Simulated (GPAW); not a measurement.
# CdNi3P (model structure): what the settings do to the optical spectrum

Aim: to see which settings the spectrum of CdNi3P (model structure) depends on, and what each costs. The structure is a model built here, which may or may not match a known phase. It was built so: All N replaced by P in the Pm-3m structure of CdNi3N. The cell given below was relaxed beforehand with the unnamed code.

Main program and level: GPAW 26.7.0; DFT, revPBE, plane-wave PAW (GPAW data sets), scalar-relativistic, RPA, optical limit.

**1. Set-up**

Symmetry: Pm-3m, No. 221, cubic system. Conventional cell: a = 4.226 Å, b = 4.226 Å, c = 4.226 Å, α = 90.00°, β = 90.00°, γ = 90.00°. Cd has 12 Ni at 2.99 Å nearest. Ni has 2 P at 2.11 Å and 8 Ni at 2.99 Å and 4 Cd at 2.99 Å nearest. Nearest to P lie 6 Ni at 2.11 Å. All N replaced by P in the Pm-3m structure of CdNi3N. Farther neighbours are not listed.

Structure file:

```
Cd Ni P
1.0
     4.22609    0.00000    0.00000
     0.00000    4.22609    0.00000
     0.00000    0.00000    4.22609
Cd Ni P
1 3 1
Cartesian
  4.2261 4.2261 0.0000
  2.1130 2.1130 4.2261
  2.1130 0.0000 2.1130
  0.0000 2.1130 2.1130
  2.1130 2.1130 2.1130
```

**2. Ground state**

The self-consistent density comes first; it also tells whether there is a gap, which decides the occupations and the need for a Drude term.

This step: DFT, revPBE, plane-wave PAW (GPAW data sets), scalar-relativistic, ground state (GPAW 26.7.0).

File gs.py:

```python
from ase import Atoms
from ase.dft.bandgap import bandgap
from gpaw import GPAW, PW, FermiDirac

atoms = Atoms(['Cd', 'Ni', 'Ni', 'Ni', 'P'],
              cell=[[4.22609018, 0.00000000, 0.00000000],
                    [0.00000000, 4.22609018, 0.00000000],
                    [0.00000000, 0.00000000, 4.22609018]],
              scaled_positions=[[1.00000000, 1.00000000, 0.00000000],
                                [0.50000000, 0.50000000, 1.00000000],
                                [0.50000000, 0.00000000, 0.50000000],
                                [0.00000000, 0.50000000, 0.50000000],
                                [0.50000000, 0.50000000, 0.50000000]],
              pbc=[True, True, True])
atoms.set_initial_magnetic_moments([0.0, 1.0, 1.0, 1.0, 0.0])
atoms.calc = GPAW(mode=PW(450), xc='revPBE', kpts={'size': (5, 5, 5), 'gamma': True},
                  occupations=FermiDirac(0.05), maxiter=150, txt='gs.txt')
print('energy (eV)', atoms.get_potential_energy())
print('Fermi level (eV)', atoms.calc.get_fermi_level())
print('valence electrons', atoms.calc.get_number_of_electrons())
print('gap (eV)', bandgap(atoms.calc, output=None)[0])
print('direct gap (eV)', bandgap(atoms.calc, direct=True, output=None)[0])
print('moments', atoms.get_magnetic_moments().round(3).tolist())
atoms.calc.write('gs.gpw')
```

Run with:

```
$ OMP_NUM_THREADS=1 python gs.py
```

Numbers of over 12 decimals in the logs are rounded to 6 here.

What it wrote:

```text
__  _  _
 | _ |_)|_||  |
 |__||  | ||/\| - 26.7.0

Versions:
  Python: 3.12.14
  ASE:    3.29.0
  Numpy:  2.5.5
  Scipy:  1.18.1
  Libxc:  7.0.0

Input parameters:
  mode=PW(ecut=450.000000),
  kpts=MonkhorstPack(size=(5, 5, 5), gamma=True),
  maxiter=150,
  occupations=Occupations(name='fermi-dirac', width=0.05, fixmagmom=False),
  xc=XC(name='revPBE')

Diagonalizing LCAO Hamiltonian
Converting LCAO to pw mode
[...]
|         40 |        16.034 |     0.000 |        16.034 |     0.000 |
|        ... |               |           |               |           |
|         44 |        19.716 |     0.000 |        19.716 |     0.000 |

No gap
No difference between direct/indirect transitions

--- standard output ---
energy (eV) -26.562203
Fermi level (eV) 7.262234
valence electrons 65.0
gap (eV) 0.0
direct gap (eV) 0.0
moments [0.0, 0.0, 0.0, 0.0, 0.0]
[key lines of the parts left out:]
Converged in 13 steps
Free energy:     -26.579992
dipole moment: (-22.345624, -22.345624, -22.345624)  # |e|*Ang
```

The job ended after 49 s (1 thread of Arm Neoverse V1, shared host; peak memory 0.18 GiB).

Read-outs, printed or worked out from the files:

| Property | Result |
| --- | --- |
| energy | -26.56 eV |
| Fermi energy | 7.262 eV |
| electrons | 65 |

There are states at the Fermi level within the smearing, so the occupations stay smeared and the carriers get a Drude term.

**3. Bands for the response**

The response needs many more empty bands than the density does.

This step: DFT, revPBE, plane-wave PAW (GPAW data sets), scalar-relativistic, bands at fixed density (GPAW 26.7.0).

File nscf.py:

```python
from ase.dft.bandgap import bandgap
from gpaw import GPAW, FermiDirac

calc = GPAW('gs.gpw').fixed_density(kpts={'size': (8, 8, 8), 'gamma': True}, nbands=68, convergence={'bands': 62},
                                    occupations=FermiDirac(0.05), txt='nscf.txt')
print('gap (eV)', bandgap(calc, output=None)[0])
print('direct gap (eV)', bandgap(calc, direct=True, output=None)[0])
calc.write('full.gpw', mode='all')
```

Run with:

```
$ OMP_NUM_THREADS=1 python nscf.py
```

What it wrote:

```text
Diagonalizing LCAO Hamiltonian
Converting LCAO to pw mode
convergence criteria:
- Maximum integral of absolute [eigenst]ate change: 4e-08 eV^2 / valence electron
maximum number of iterations: 150

SCF iterations
|iter     |      energy | eigst |  dens |  magmom |
|iter:   1||             | +2.59 |       |  +0.0014|
|iter:   2||             | +1.65 |       |  +0.0014|
|iter:   3||             | +0.71 |       |  +0.0014|
[...]
|iter:  17||             | -7.04 |       |  +0.0014|
|iter:  18||             | -7.33 |       |  +0.0014|
|iter:  19||             | -7.64c|       |  +0.0014|
SCF steps: 19
  __  _  _
 | _ |_)|_||  |
 |__||  | ||/\| - 26.7.0

Versions:
  Python: 3.12.14
  ASE:    3.29.0
  Numpy:  2.5.5
  Scipy:  1.18.1
  Libxc:  7.0.0

Input parameters:
  mode=PW(ecut=450.000000),
  convergence={'bands': 62},
  gpts=array([21, 21, 21]),
  kpts=MonkhorstPack(size=(8, 8, 8), gamma=True),
  maxiter=150,
  nbands=68,
  occupations=Occupations(name='fermi-dirac', width=0.05, fixmagmom=False),
  parallel={},
  xc=XC(name='revPBE')

--- standard output ---
gap (eV) 0.0
direct gap (eV) 0.0
```

Elapsed: 4.6 min, on 1 thread; peak memory 0.31 GiB.

**4. Dielectric function, RPA**

Transitions between filled and empty bands, summed over the zone, give the optical response, so mesh, band count and broadening shape it.

The induced potential is part of this response.

This step: DFT, revPBE, plane-wave PAW (GPAW data sets), scalar-relativistic, RPA, optical limit (GPAW 26.7.0).

File df.py:

```python
from gpaw.response.df import DielectricFunction

df = DielectricFunction('full.gpw', frequencies={'type': 'nonlinear', 'domega0': 0.03, 'omega2': 8},
                        ecut=50,
                        eta=0.2,
                        nbands=62,
                        rate=0.2,
                        txt='df.txt')
for direction in ['x']:
    df.get_dielectric_function(xc='RPA', direction=direction, filename=f'df_{direction}.csv')
```

Run with:

```
$ OMP_NUM_THREADS=1 python df.py
```

What it wrote:

```text
Using integrator: PointIntegrator
NonLinearFrequencyDescriptor(from 0.000 to 91.912 eV, 533 points)
Nonperiodic BCs:  [False False False]
Using integrator: PointIntegrator
NonLinearFrequencyDescriptor(from 0.000 to 91.912 eV, 533 points)
Nonperiodic BCs:  [False False False]
Using integrator: PointIntegrator

Calculating chi0 body with:
    Ground state adapter containing:
    Number of spins: 2
    Number of kpoints: 512
    Number of irreducible kpoints: 35
    Number of completely occupied states: 30
    Number of partially occupied states: 36

[...]
Integral kind: spectral function wings

Calculating drude chi0 with:
    Number of frequency points:533
    Plasma frequency decay rate: 0.2 eV

    Ground state adapter containing:
    Number of spins: 2
    Number of kpoints: 512
    Number of irreducible kpoints: 35
    Number of completely occupied states: 30
    Number of partially occupied states: 36

Symmetries of q_c:
    Direct symmetries (Uq -> q): 48
    Indirect symmetries (TUq -> q): 0
In total 48 allowed symmetries.

35 groups of equivalent kpoints. 93.1640625% reduction.

Integral kind: intraband
Plasma frequency:
[[4.-0.j 0.+0.j 0.+0.j]
 [0.-0.j 4.-0.j 0.+0.j]
 [0.+0.j 0.+0.j 4.-0.j]]
```

Wall time 49 s (1 thread); peak memory 0.37 GiB.

Sum at mesh points, not converged in k. Im ε, E ∥ x against photon energy; read off at these points:

| photon energy (eV) | Im ε, E ∥ x |
| --- | --- |
| 1.0 | 22.0 |
| 2.0 | 12.8 |
| 2.5 | 13.6 |
| 3.0 | 11.3 |
| 4.0 | 9.62 |
| 5.0 | 7.00 |
| 6.0 | 5.33 |
| 7.0 | 5.06 |
| 8.0 | 3.60 |
| 9.0 | 2.51 |
| 10.0 | 1.49 |
| 11.0 | 1.50 |
| 12.0 | 1.16 |
| 13.0 | 1.10 |
| 14.0 | 0.833 |
| 15.0 | 0.760 |
| 16.0 | 0.754 |
| 17.0 | 0.759 |
| 18.0 | 0.601 |
| 19.0 | 0.473 |

The Im ε, E ∥ x has a distinct peak at 2.55 eV. 

**5. Carrier damping, 0.4 eV**

The Drude term's damping is changed.

df.py: that of step 4 with these lines changed.

```diff
@@ -6,3 +6,3 @@
                         nbands=62,
-                        rate=0.2,
+                        rate=0.4,
                         txt='df.txt')
```

Run with:

```
$ OMP_NUM_THREADS=1 python df.py
```

What it wrote:

```text
Using integrator: PointIntegrator
NonLinearFrequencyDescriptor(from 0.000 to 91.912 eV, 533 points)
Nonperiodic BCs:  [False False False]
Using integrator: PointIntegrator
NonLinearFrequencyDescriptor(from 0.000 to 91.912 eV, 533 points)
Nonperiodic BCs:  [False False False]
Using integrator: PointIntegrator

Calculating chi0 body with:
    Ground state adapter containing:
    Number of spins: 2
    Number of kpoints: 512
    Number of irreducible kpoints: 35
    Number of completely occupied states: 30
    Number of partially occupied states: 36

[...]
Integral kind: spectral function wings

Calculating drude chi0 with:
    Number of frequency points:533
    Plasma frequency decay rate: 0.4 eV

    Ground state adapter containing:
    Number of spins: 2
    Number of kpoints: 512
    Number of irreducible kpoints: 35
    Number of completely occupied states: 30
    Number of partially occupied states: 36

Symmetries of q_c:
    Direct symmetries (Uq -> q): 48
    Indirect symmetries (TUq -> q): 0
In total 48 allowed symmetries.

35 groups of equivalent kpoints. 93.1640625% reduction.

Integral kind: intraband
Plasma frequency:
[[4.-0.j 0.+0.j 0.+0.j]
 [0.-0.j 4.-0.j 0.+0.j]
 [0.+0.j 0.+0.j 4.-0.j]]
```

Wall time 49 s (1 thread); peak memory 0.37 GiB.

The runs together. Im ε against photon energy; read off at these points:

| photon energy (eV) | base run | carrier damping, 0.4 eV |
| --- | --- | --- |
| 1.0 | 22.0 | - |
| 2.0 | 12.8 | 13.5 |
| 2.5 | 13.6 | 13.9 |
| 3.0 | 11.3 | 11.6 |
| 4.0 | 9.62 | 9.72 |
| 5.0 | 7.00 | 7.05 |
| 6.0 | 5.33 | 5.36 |
| 7.0 | 5.06 | 5.07 |
| 8.0 | 3.60 | 3.61 |
| 9.0 | 2.51 | 2.52 |
| 10.0 | 1.49 | 1.50 |
| 11.0 | 1.50 | 1.50 |
| 12.0 | 1.16 | 1.16 |
| 13.0 | 1.10 | 1.11 |
| 14.0 | 0.833 | 0.835 |
| 15.0 | 0.760 | 0.762 |
| 16.0 | 0.754 | 0.755 |
| 17.0 | 0.759 | 0.761 |
| 18.0 | 0.601 | 0.602 |
| 19.0 | 0.473 | 0.474 |

The Im ε (base run) has a distinct peak at 2.55 eV. 

**6. Another setting tried**

In this try the input is made faulty on purpose, to show what that does.

df.py: that of step 5 with these lines changed.

```diff
@@ -5,4 +5,4 @@
                         eta=0.2,
-                        nbands=62,
-                        rate=0.4,
+                        nbands=34,
+                        rate=0.2,
                         txt='df.txt')
```

Run with:

```
$ OMP_NUM_THREADS=1 python df.py
```

What it wrote:

```text
Using integrator: PointIntegrator
NonLinearFrequencyDescriptor(from 0.000 to 66.562 eV, 500 points)
Nonperiodic BCs:  [False False False]
Using integrator: PointIntegrator
NonLinearFrequencyDescriptor(from 0.000 to 66.562 eV, 500 points)
Nonperiodic BCs:  [False False False]
Using integrator: PointIntegrator

Calculating chi0 body with:
    Ground state adapter containing:
    Number of spins: 2
    Number of kpoints: 512
    Number of irreducible kpoints: 35
    Number of completely occupied states: 30
    Number of partially occupied states: 36

    Linear response parametrization:
    q_c: [0.0, 0.0, 0.0]
    Number of frequency points: 500
    Planewave cutoff: 50.0
    Number of bands: 34
    Number of planewaves: 57
    Broadening (eta): 0.2

Integrating chi0 body.

Symmetries of q_c:
    Direct symmetries (Uq -> q): 48
    Indirect symmetries (TUq -> q): 0
In total 48 allowed symmetries.

35 groups of equivalent kpoints. 93.1640625% reduction.

Integral kind: spectral function

Calculating chi0 optical extensions with:
    Ground state adapter containing:
    Number of spins: 2
    Number of kpoints: 512
    Number of irreducible kpoints: 35
    Number of completely occupied states: 30
    Number of partially occupied states: 36

    Linear response parametrization:
    Number of frequency points: 500
    Planewave cutoff: 50.0
    Number of bands: 34
    Number of planewaves: 57
    Broadening (eta): 0.2
Integrating chi0 head and wings.

Symmetries of q_c:
    Direct symmetries (Uq -> q): 48
    Indirect symmetries (TUq -> q): 0
In total 48 allowed symmetries.

35 groups of equivalent kpoints. 93.1640625% reduction.

Integral kind: spectral function wings

Calculating drude chi0 with:
    Number of frequency points:500
    Plasma frequency decay rate: 0.2 eV

    Ground state adapter containing:
    Number of spins: 2
    Number of kpoints: 512
    Number of irreducible kpoints: 35
    Number of completely occupied states: 30
    Number of partially occupied states: 36

Symmetries of q_c:
    Direct symmetries (Uq -> q): 48
    Indirect symmetries (TUq -> q): 0
In total 48 allowed symmetries.

35 groups of equivalent kpoints. 93.1640625% reduction.

Integral kind: intraband
Plasma frequency:
[[4.-0.j 0.+0.j 0.+0.j]
 [0.-0.j 4.-0.j 0.+0.j]
 [0.+0.j 0.+0.j 4.-0.j]]
```

The job ended after 16 s (1 thread; peak memory 0.36 GiB).

The run finished. A setting was moved off its sound value on purpose, so it serves as a test and not as the result.

The fault put into the input: too few bands in the response.

The base run's input doesn't have this fault.

The runs together. Im ε against photon energy; read off at these points:

| photon energy (eV) | sound run | this run |
| --- | --- | --- |
| 1.0 | 22.0 | 18.7 |
| 2.0 | 12.8 | 10.2 |
| 2.5 | 13.6 | 8.41 |
| 3.0 | 11.3 | 5.51 |
| 4.0 | 9.62 | 4.02 |
| 5.0 | 7.00 | 1.55 |
| 6.0 | 5.33 | 1.15 |
| 7.0 | 5.06 | 0.469 |
| 8.0 | 3.60 | 0.138 |
| 9.0 | 2.51 | 0.109 |
| 10.0 | 1.49 | 0.0818 |
| 11.0 | 1.50 | 0.0364 |
| 12.0 | 1.16 | 0.0828 |
| 13.0 | 1.10 | 0.0558 |
| 14.0 | 0.833 | 0.0282 |
| 15.0 | 0.760 | 0.0132 |
| 16.0 | 0.754 | 0.00891 |
| 17.0 | 0.759 | 0.00705 |
| 18.0 | 0.601 | 0.00577 |
| 19.0 | 0.473 | 0.00481 |

**7. Tetrahedron sum**

Another way to do the sum over the zone.

df.py: that of step 6 with these lines changed.

```diff
@@ -5,3 +5,4 @@
                         eta=0.2,
-                        nbands=34,
+                        nbands=62,
+                        integrationmode='tetrahedron integration',
                         rate=0.2,
```

Run with:

```
$ OMP_NUM_THREADS=1 python df.py
```

What it wrote:

```text
Using integrator: TetrahedronIntegrator
NonLinearFrequencyDescriptor(from 0.000 to 91.912 eV, 533 points)
Nonperiodic BCs:  [False False False]
Using integrator: TetrahedronIntegrator
NonLinearFrequencyDescriptor(from 0.000 to 91.912 eV, 533 points)
Nonperiodic BCs:  [False False False]
Using integrator: TetrahedronIntegrator

Calculating chi0 body with:
    Ground state adapter containing:
    Number of spins: 2
    Number of kpoints: 512
    Number of irreducible kpoints: 35
    Number of completely occupied states: 30
    Number of partially occupied states: 36

[...]
In total 48 allowed symmetries.

35 groups of equivalent kpoints. 93.1640625% reduction.

Calculating drude chi0 with:
    Number of frequency points:533
    Plasma frequency decay rate: 0.2 eV

    Ground state adapter containing:
    Number of spins: 2
    Number of kpoints: 512
    Number of irreducible kpoints: 35
    Number of completely occupied states: 30
    Number of partially occupied states: 36

Symmetries of q_c:
    Direct symmetries (Uq -> q): 48
    Indirect symmetries (TUq -> q): 0
In total 48 allowed symmetries.

35 groups of equivalent kpoints. 93.1640625% reduction.

Plasma frequency:
[[3.56+0.j 0.  +0.j 0.  +0.j]
 [0.  +0.j 3.56+0.j 0.  +0.j]
 [0.  +0.j 0.  +0.j 3.56+0.j]]
```

Wall time 58 s (1 thread); peak memory 0.38 GiB.

The tetrahedron sum gives smoother curves; where it departs from the point sum, at least one of the two isn't converged on this mesh.

The runs together. The Im ε by photon energy; read off at these points:

| photon energy (eV) | base run | tetrahedron sum |
| --- | --- | --- |
| 1.0 | 22.0 | 18.0 |
| 1.5 | 14.7 | 13.8 |
| 2.0 | 12.8 | 12.3 |
| 2.5 | 13.6 | 13.6 |
| 3.0 | 11.3 | 11.3 |
| 3.5 | 9.47 | 10.1 |
| 4.0 | 9.62 | 9.73 |
| 4.5 | 7.13 | 7.86 |
| 5.0 | 7.00 | 7.21 |
| 5.5 | 6.54 | 6.51 |
| 6.0 | 5.33 | 5.55 |
| 6.5 | 5.86 | 5.27 |
| 7.0 | 5.06 | 5.15 |
| 7.5 | 4.55 | 4.49 |
| 8.0 | 3.60 | 3.59 |
| 8.5 | 3.20 | 3.22 |
| 9.0 | 2.51 | 2.61 |
| 9.5 | 1.82 | 1.99 |
| 10.0 | 1.49 | 1.58 |
| 10.5 | 1.39 | 1.36 |
| 11.0 | 1.50 | 1.39 |
| 11.5 | 1.17 | 1.23 |
| 12.0 | 1.16 | 1.17 |
| 12.5 | 1.27 | 1.29 |
| 13.0 | 1.10 | 1.15 |
| 13.5 | 0.979 | 0.970 |
| 14.0 | 0.833 | 0.828 |
| 14.5 | 0.754 | 0.800 |
| 15.0 | 0.760 | 0.733 |
| 15.5 | 0.723 | 0.763 |
| 16.0 | 0.754 | 0.740 |
| 16.5 | 0.728 | 0.755 |
| 17.0 | 0.759 | 0.776 |
| 17.5 | 0.652 | 0.657 |
| 18.0 | 0.601 | 0.597 |
| 18.5 | 0.533 | 0.533 |
| 19.0 | 0.473 | 0.496 |
| 19.5 | 0.490 | 0.475 |

**8. Outcome**

**Reading.** The carriers' damping of 0.2 eV is typed, not computed; it shapes the response at the lowest energies. The magnetic state comes from one start and need not be the lowest. In this version of GPAW the matrix elements of the optical limit are incomplete, which can lower ε − 1 by up to a tenth where first-row anions or d states rule, and shift it by more in d metals. GPAW's carrier term has the form −ωp²/(ω + i·rate)², which damps like twice the rate and fails at low energy, so the curves leave the lowest energies out. In the base run the sum runs over mesh points 0.19 Å⁻¹ apart with no interpolation, so peaks are partly noise of the mesh, and the Drude plasma energy, a sum over the Fermi surface, isn't converged.

[Machine, clock and banner lines and Python warnings are left out of the logs.]

[Logs are printed without paths, hosts, clocks, repeated set-up lines and the standing remarks that a program may print on its own settings, such as how far it seeks lower states.]

[Hosts, paths, dates, database ids (printed as entryN), source tags and the programs' standing remarks are cut or masked in the printed files.]
